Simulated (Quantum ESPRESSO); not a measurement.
# SnS: valence-band photoemission, part 14 of 16

What would valence photoemission of SnS look like, and what sets its shape?

What experiments report for this system:
- Spin–orbit splitting, Sn 3d core-level splitting (3d3/2 - 3d5/2): 8.5 eV (XPS, Al Kalpha; single crystal exfoliated in UHV; 300 K; atomic-like core-level splitting, not a band splitting). “Linear dichroism of the optical properties of SnS and SnSe van der Waals crystals”, 2024, arxiv:2409.17412.

Quantum ESPRESSO 7.5; DFT, PBEsol, plane waves, ultrasoft GBRV pseudopotentials, scalar-relativistic (the session's first sound run).

So far. Step 12 (Other settings: self-consistent run: degauss = 0.00073): Against step 2 (now smearing width 0.01 eV), the free energy stays within 0.05 meV an atom and the gap on the k-mesh stays at 0.79 eV. Step 14 (Projected DOS and spectra: degauss = 0.00073): The gap from the DOS mesh moves by 0.00 eV at most against the base run, so this change doesn't matter for them.

## 15. Other settings: self-consistent run: mixing_beta = 0.7, mixing_mode = "plain" and ecutwfc = 50

This step: DFT, PBEsol, plane waves, ultrasoft GBRV pseudopotentials, scalar-relativistic; changed: mixing_beta = 0.7, mixing_mode = "plain", ecutwfc = 50 (Quantum ESPRESSO 7.5).

Some settings are changed to see whether the read-outs move.

File scf.in:

```
&control
  calculation = 'scf'
  prefix = 'pes'
  outdir = './tmp'
  pseudo_dir = './pp'
  tprnfor = .true.
  tstress = .true.
/
&system
  ibrav = 0
  nat = 8
  ntyp = 2
  ecutwfc = 50.0
  ecutrho = 250.0
  occupations = 'smearing'
  nbnd = 60
  smearing = 'fd'
  degauss = 0.00147
/
&electrons
  conv_thr = 4.8e-08
  mixing_beta = 0.7
  electron_maxstep = 120
  mixing_mode = 'plain'
  mixing_ndim = 12
/
ATOMIC_SPECIES
Sn 118.7100 sn_pbesol_v1.4.uspp.F.UPF
S 32.0600 s_pbesol_v1.4.uspp.F.UPF
CELL_PARAMETERS angstrom
 11.200000000 0.000000000 0.000000000
 0.000000000 3.987000000 0.000000000
 0.000000000 0.000000000 4.334000000
ATOMIC_POSITIONS crystal
Sn 0.880600000 0.750000000 0.880200000
Sn 0.619400000 0.250000000 0.380200000
Sn 0.380600000 0.750000000 0.619800000
Sn 0.119400000 0.250000000 0.119800000
S 0.149200000 0.750000000 0.520700000
S 0.350800000 0.250000000 0.020700000
S 0.649200000 0.750000000 0.979300000
S 0.850800000 0.250000000 0.479300000
K_POINTS automatic
2 6 6 0 0 0
```

Run with:

```bash
OMP_NUM_THREADS=1 mpirun -n 4 pw.x -nk 4 -in scf.in > scf.out
```

What it wrote:

```text
[banner, memory and clock lines left out]
Program PWSCF v.7.5 starts

          URL

     Message from routine setup:
     using ibrav=0 with symmetry is DISCOURAGED, use correct ibrav instead

     G-vector sticks info

     bravais-lattice index     =            0
     lattice parameter (alat)  =      21.1649  a.u.
     unit-cell volume          =    1306.0198 (a.u.)^3
     number of atoms/cell      =            8
     number of atomic types    =            2
     number of electrons       =        80.00
     number of Kohn-Sham states=           60
     kinetic-energy cutoff     =      50.0000  Ry
     charge density cutoff     =     250.0000  Ry
     scf convergence threshold =      4.8E-08
     mixing beta               =       0.7000
     number of iterations used =           12  plain     mixing
     Exchange-correlation= SLA  PW   PSX  PSC
                           (   1   4  10   8   0   0   0)

     celldm(1)=  21.164933  celldm(2)=   0.000000  celldm(3)=   0.000000
     celldm(4)=   0.000000  celldm(5)=   0.000000  celldm(6)=   0.000000

     crystal axes: (cart. coord. in units of alat)
               a(1) = (   1.000000   0.000000   0.000000 )
               a(2) = (   0.000000   0.355982   0.000000 )
               a(3) = (   0.000000   0.000000   0.386964 )

     reciprocal axes: (cart. coord. in units 2 pi/alat)
               b(1) = (  1.000000  0.000000  0.000000 )
               b(2) = (  0.000000  2.809130  0.000000 )
               b(3) = (  0.000000  0.000000  2.584218 )

     PseudoPot. # 1 for Sn read from file:
     ./pp/sn_pbesol_v1.4.uspp.F.UPF
     Pseudo is Ultrasoft + core correction, Zval = 14.0
     Generated by new atomic code, or converted to UPF format
     Using radial grid of  891 points,  6 beta functions with:
                l(1) =   0
                l(2) =   0
                l(3) =   1
                l(4) =   1
                l(5) =   2
                l(6) =   2
     Q(r) pseudized with  8 coefficients,  rinner =    1.350   1.350   1.350
                                                       1.350   1.350

     PseudoPot. # 2 for S  read from file:
     ./pp/s_pbesol_v1.4.uspp.F.UPF
     Pseudo is Ultrasoft + core correction, Zval =  6.0
     Generated by new atomic code, or converted to UPF format
     Using radial grid of  907 points,  6 beta functions with:
                l(1) =   0
                l(2) =   0
                l(3) =   1
                l(4) =   1
                l(5) =   2
                l(6) =   2
     Q(r) pseudized with  8 coefficients,  rinner =    1.300   1.300   1.300
                                                       1.300   1.300

     atomic species   valence    mass     pseudopotential
     Sn               14.00   118.71000     Sn( 1.00)
     S                 6.00    32.06000     S ( 1.00)

      8 Sym. Ops., with inversion, found ( 6 have fractional translation)

   Cartesian axes

     site n.     atom                  positions (alat units)
         1        Sn     tau(   1) = (   0.8806000   0.2669866   0.3406060  )
         2        Sn     tau(   2) = (   0.6194000   0.0889955   0.1471238  )
         3        Sn     tau(   3) = (   0.3806000   0.2669866   0.2398405  )
         4        Sn     tau(   4) = (   0.1194000   0.0889955   0.0463583  )
         5        S      tau(   5) = (   0.1492000   0.2669866   0.2014923  )
         6        S      tau(   6) = (   0.3508000   0.0889955   0.0080102  )
         7        S      tau(   7) = (   0.6492000   0.2669866   0.3789541  )
         8        S      tau(   8) = (   0.8508000   0.0889955   0.1854720  )

     number of k points=    32  Fermi-Dirac smearing, width (Ry)=  0.0015
                       cart. coord. in units 2pi/alat
        k(    1) = (   0.0000000   0.0000000   0.0000000), wk =   0.0277778
        k(    2) = (   0.0000000   0.0000000   0.4307030), wk =   0.0555556
        k(    3) = (   0.0000000   0.0000000   0.8614059), wk =   0.0555556
        k(    4) = (   0.0000000   0.0000000  -1.2921089), wk =   0.0277778
        k(    5) = (   0.0000000   0.4681883   0.0000000), wk =   0.0555556
        k(    6) = (   0.0000000   0.4681883   0.4307030), wk =   0.1111111
        k(    7) = (   0.0000000   0.4681883   0.8614059), wk =   0.1111111
        k(    8) = (   0.0000000   0.4681883  -1.2921089), wk =   0.0555556
        k(    9) = (   0.0000000   0.9363766   0.0000000), wk =   0.0555556
        k(   10) = (   0.0000000   0.9363766   0.4307030), wk =   0.1111111
        k(   11) = (   0.0000000   0.9363766   0.8614059), wk =   0.1111111
        k(   12) = (   0.0000000   0.9363766  -1.2921089), wk =   0.0555556
        k(   13) = (   0.0000000  -1.4045648   0.0000000), wk =   0.0277778
        k(   14) = (   0.0000000  -1.4045648   0.4307030), wk =   0.0555556
        k(   15) = (   0.0000000  -1.4045648   0.8614059), wk =   0.0555556
        k(   16) = (   0.0000000  -1.4045648  -1.2921089), wk =   0.0277778
[...]
k(   25) = (  -0.5000000   0.9363766   0.0000000), wk =   0.0555556
        k(   26) = (  -0.5000000   0.9363766   0.4307030), wk =   0.1111111
        k(   27) = (  -0.5000000   0.9363766   0.8614059), wk =   0.1111111
        k(   28) = (  -0.5000000   0.9363766  -1.2921089), wk =   0.0555556
        k(   29) = (  -0.5000000  -1.4045648   0.0000000), wk =   0.0277778
        k(   30) = (  -0.5000000  -1.4045648   0.4307030), wk =   0.0555556
        k(   31) = (  -0.5000000  -1.4045648   0.8614059), wk =   0.0555556
        k(   32) = (  -0.5000000  -1.4045648  -1.2921089), wk =   0.0277778

     Dense  grid:    87103 G-vectors     FFT dimensions: ( 108,  40,  48)

     Smooth grid:    62343 G-vectors     FFT dimensions: (  96,  36,  40)

     Check: negative core charge=   -0.000002

     Initial potential from superposition of free atoms

     starting charge      75.9997, renormalised to      80.0000
     Starting wfcs are   52 randomized atomic wfcs +    8 random wfcs

     per-process dynamical memory:   126.2 Mb

     Self-consistent Calculation

     iteration #  1     ecut=    50.00 Ry     beta= 0.70
     Davidson diagonalization with overlap
     ethr =  1.00E-02,  avg # of iterations =  9.8

     total energy              =    -730.91823228 Ry
     estimated scf accuracy    <       2.65752621 Ry

     iteration #  2     ecut=    50.00 Ry     beta= 0.70
     Davidson diagonalization with overlap
     ethr =  3.32E-03,  avg # of iterations =  2.0

     total energy              =    -731.70876748 Ry
     estimated scf accuracy    <       1.06616691 Ry

[...]
Davidson diagonalization with overlap
     ethr =  6.00E-09,  avg # of iterations =  4.7

     total energy              =    -731.98601986 Ry
     estimated scf accuracy    <       0.00000270 Ry

     iteration #  9     ecut=    50.00 Ry     beta= 0.70
     Davidson diagonalization with overlap
     ethr =  3.38E-09,  avg # of iterations =  2.0

     total energy              =    -731.98602032 Ry
     estimated scf accuracy    <       0.00000006 Ry

     iteration # 10     ecut=    50.00 Ry     beta= 0.70
     Davidson diagonalization with overlap
     ethr =  8.08E-11,  avg # of iterations =  5.9

     End of self-consistent calculation

          k = 0.0000 0.0000 0.0000 (  7841 PWs)   bands (ev):

   -13.0504 -13.0304 -13.0271 -13.0178 -13.0147 -13.0099 -13.0087 -13.0050
   -13.0032 -13.0012 -12.9999 -12.9879 -12.9850 -12.9807 -12.9573 -12.9570
   -12.9448 -12.9440 -12.9387 -12.9261  -5.6872  -5.3592  -4.4051  -3.8954
     0.8866   1.9562   2.5707   3.4450   3.4666   4.5142   4.6212   4.6913
     4.9755   5.0210   5.7488   6.0427   6.2716   6.9706   7.3791   7.6382
     9.0298  10.9974  11.0367  11.1391  11.4626  11.8622  12.2278  13.0811
    13.1537  13.3791  13.7554  14.3383  14.5339  14.6696  14.9866  15.3350
    15.3498  16.3917  16.6684  16.6955

          k = 0.0000 0.0000 0.4307 (  7797 PWs)   bands (ev):

   -13.0475 -13.0292 -13.0278 -13.0177 -13.0166 -13.0120 -13.0095 -13.0038
   -13.0010 -12.9984 -12.9967 -12.9881 -12.9837 -12.9802 -12.9586 -12.9546
   -12.9457 -12.9450 -12.9375 -12.9267  -5.5562  -5.2374  -4.3934  -3.9371
     0.4880   1.6919   2.1532   2.8005   3.2592   4.7161   4.7868   5.1682
     5.2334   5.6762   5.8327   6.3045   6.4156   7.0523   7.4889   7.6374
     9.2027  10.1957  11.1047  11.1786  11.2153  11.2996  12.4177  12.5089
    12.5671  13.2726  13.6775  13.7654  14.1424  14.7189  14.9156  15.3049
    15.4520  16.2201  16.5436  17.1032

          k = 0.0000 0.0000 0.8614 (  7808 PWs)   bands (ev):

   -13.0418 -13.0302 -13.0265 -13.0192 -13.0190 -13.0171 -13.0103 -13.0069
   -12.9953 -12.9930 -12.9895 -12.9885 -12.9835 -12.9788 -12.9579 -12.9520
[...]
16.0277  16.0754  16.7551  17.0459

          k = 0.0000 0.0000-1.2921 (  7778 PWs)   bands (ev):

[...]
16.4309  16.4309  17.4307  17.4307

          k = 0.0000 0.4682 0.0000 (  7805 PWs)   bands (ev):

[...]
14.9542  16.3685  16.9763  17.0749

          k = 0.0000 0.4682 0.4307 (  7822 PWs)   bands (ev):

[...]
15.6731  16.5501  16.6008  16.9520

          k = 0.0000 0.4682 0.8614 (  7801 PWs)   bands (ev):

[...]
15.9920  16.6791  16.8725  17.6183

          k = 0.0000 0.4682-1.2921 (  7798 PWs)   bands (ev):

[...]
17.3276  17.3276  17.7149  17.7150

          k = 0.0000 0.9364 0.0000 (  7777 PWs)   bands (ev):

[...]
16.2332  16.4980  16.7122  17.0091

          k = 0.0000 0.9364 0.4307 (  7777 PWs)   bands (ev):

[...]
16.2193  16.4084  16.8622  17.3843

          k = 0.0000 0.9364 0.8614 (  7806 PWs)   bands (ev):

[...]
17.2306  17.5516  17.6854  17.7635

          k = 0.0000 0.9364-1.2921 (  7810 PWs)   bands (ev):

[...]
17.9595  17.9595  18.4874  18.4875

          k = 0.0000-1.4046 0.0000 (  7768 PWs)   bands (ev):

[...]
17.3569  17.3569  17.7265  17.7265

          k = 0.0000-1.4046 0.4307 (  7778 PWs)   bands (ev):

[...]
17.6259  17.6259  17.9199  17.9200

          k = 0.0000-1.4046 0.8614 (  7774 PWs)   bands (ev):

[...]
17.6481  17.6481  18.9094  18.9094

          k = 0.0000-1.4046-1.2921 (  7768 PWs)   bands (ev):

[...]
17.8814  17.8814  18.3773  18.3773

          k =-0.5000 0.0000 0.0000 (  7824 PWs)   bands (ev):

[...]
k =-0.5000 0.0000 0.4307 (  7816 PWs)   bands (ev):

[...]
k =-0.5000 0.0000 0.8614 (  7806 PWs)   bands (ev):

[...]
k =-0.5000 0.0000-1.2921 (  7812 PWs)   bands (ev):

[...]
k =-0.5000 0.4682 0.0000 (  7820 PWs)   bands (ev):

[...]
k =-0.5000 0.4682 0.4307 (  7814 PWs)   bands (ev):

[...]
k =-0.5000 0.4682 0.8614 (  7788 PWs)   bands (ev):

[...]
k =-0.5000 0.4682-1.2921 (  7808 PWs)   bands (ev):

[...]
k =-0.5000 0.9364 0.0000 (  7784 PWs)   bands (ev):

[...]
16.2465  16.2465  17.3370  17.3371

          k =-0.5000 0.9364 0.4307 (  7794 PWs)   bands (ev):

[...]
16.4764  16.4764  16.7770  16.7770

          k =-0.5000 0.9364 0.8614 (  7784 PWs)   bands (ev):

[...]
17.4357  17.4357  17.6094  17.6095

          k =-0.5000 0.9364-1.2921 (  7804 PWs)   bands (ev):

[...]
17.2494  17.2494  18.4288  18.4290

          k =-0.5000-1.4046 0.0000 (  7760 PWs)   bands (ev):

[...]
17.0202  17.0202  17.0202  17.0202

          k =-0.5000-1.4046 0.4307 (  7756 PWs)   bands (ev):

[...]
17.6857  17.6857  17.6858  17.6858

          k =-0.5000-1.4046 0.8614 (  7796 PWs)   bands (ev):

[...]
13.8582  13.8582  13.8582  13.8582  15.3747  15.3747  15.3747  15.3748
    17.6864  17.6864  17.6864  17.6864

          k =-0.5000-1.4046-1.2921 (  7792 PWs)   bands (ev):

   -13.0454 -13.0454 -13.0454 -13.0454 -13.0051 -13.0051 -13.0051 -13.0051
   -12.9895 -12.9895 -12.9895 -12.9895 -12.9647 -12.9647 -12.9647 -12.9647
   -12.9350 -12.9350 -12.9350 -12.9350  -4.1161  -4.1161  -4.1161  -4.1161
     1.3180   1.3180   1.3180   1.3180   3.4550   3.4550   3.4550   3.4550
     4.2428   4.2428   4.2428   4.2428   6.5113   6.5113   6.5113   6.5113
    10.7458  10.7458  10.7458  10.7458  12.6443  12.6443  12.6443  12.6443
    14.6248  14.6248  14.6248  14.6248  15.3406  15.3406  15.3406  15.3406
    17.8759  17.8760  17.8760  17.8760

     the Fermi energy is     8.4913 ev

!    total energy              =    -731.98602042 Ry
     estimated scf accuracy    <          6.0E-09 Ry
     smearing contrib. (-TS)   =      -0.00000000 Ry
     internal energy E=F+TS    =    -731.98602042 Ry

     The total energy is F=E-TS. E is the sum of the following terms:
     one-electron contribution =    -251.81106656 Ry
     hartree contribution      =     175.79566769 Ry
     xc contribution           =    -203.55187330 Ry
     ewald contribution        =    -452.41874825 Ry

     convergence has been achieved in  10 iterations

     Forces acting on atoms (cartesian axes, Ry/au):

     atom    1 type  1   force =     0.00107013   -0.00000000    0.00084004
     atom    2 type  1   force =    -0.00107013    0.00000000    0.00084004
     atom    3 type  1   force =     0.00107013    0.00000000   -0.00084004
     atom    4 type  1   force =    -0.00107013    0.00000000   -0.00084004
     atom    5 type  2   force =    -0.00187337    0.00000000    0.00066316
     atom    6 type  2   force =     0.00187337   -0.00000000    0.00066316
     atom    7 type  2   force =    -0.00187337    0.00000000   -0.00066316
     atom    8 type  2   force =     0.00187337    0.00000000   -0.00066316

     Total force =     0.004817     Total SCF correction =     0.000384

     Computing stress (Cartesian axis) and pressure

          total   stress  (Ry/bohr**3)                   (kbar)     P=      -21.11
  -0.00012903   0.00000000   0.00000000          -18.98        0.00        0.00
   0.00000000  -0.00014685   0.00000000            0.00      -21.60        0.00
   0.00000000   0.00000000  -0.00015460            0.00        0.00      -22.74

     XML data file, charge density, pseudopotentials, collected wavefunctions

                                        0.00s GPU  (     509 calls)
```

It took 89 s on 4 MPI ranks of Arm Neoverse V2, shared host; 5.9 min of CPU time.

This step gave:

```yaml
free_energy: -9959.1772 eV
fermi_energy: 8.491 eV
pressure: -2.111 GPa
gap_on_the_k_mesh: 0.7908 eV
```

Against step 2 (now cutoff 680.3 eV, other density grid and other mixing), the free energy moves by -43.1 meV an atom, the gap on the k-mesh stays at 0.79 eV and the pressure goes from -0.75 to -2.11 GPa.

(Part 14 of 16 ends here.)

[Logs are printed without paths, hosts, clocks, repeated set-up lines and the standing remarks that a program may print on its own settings, such as how far it seeks lower states.]

[Hosts, paths, dates, database ids (printed as entryN), source tags and the programs' standing remarks are cut or masked in the printed files.]

[Maps of the electrostatic potential energy from the unnamed code leave out the sawtooth potential of an applied field or a dipole correction, so their vacuum need not be flat; work functions include it.]

[Peak lists hold at most the 14 tallest peaks of each spectrum; further lines can be left out.]
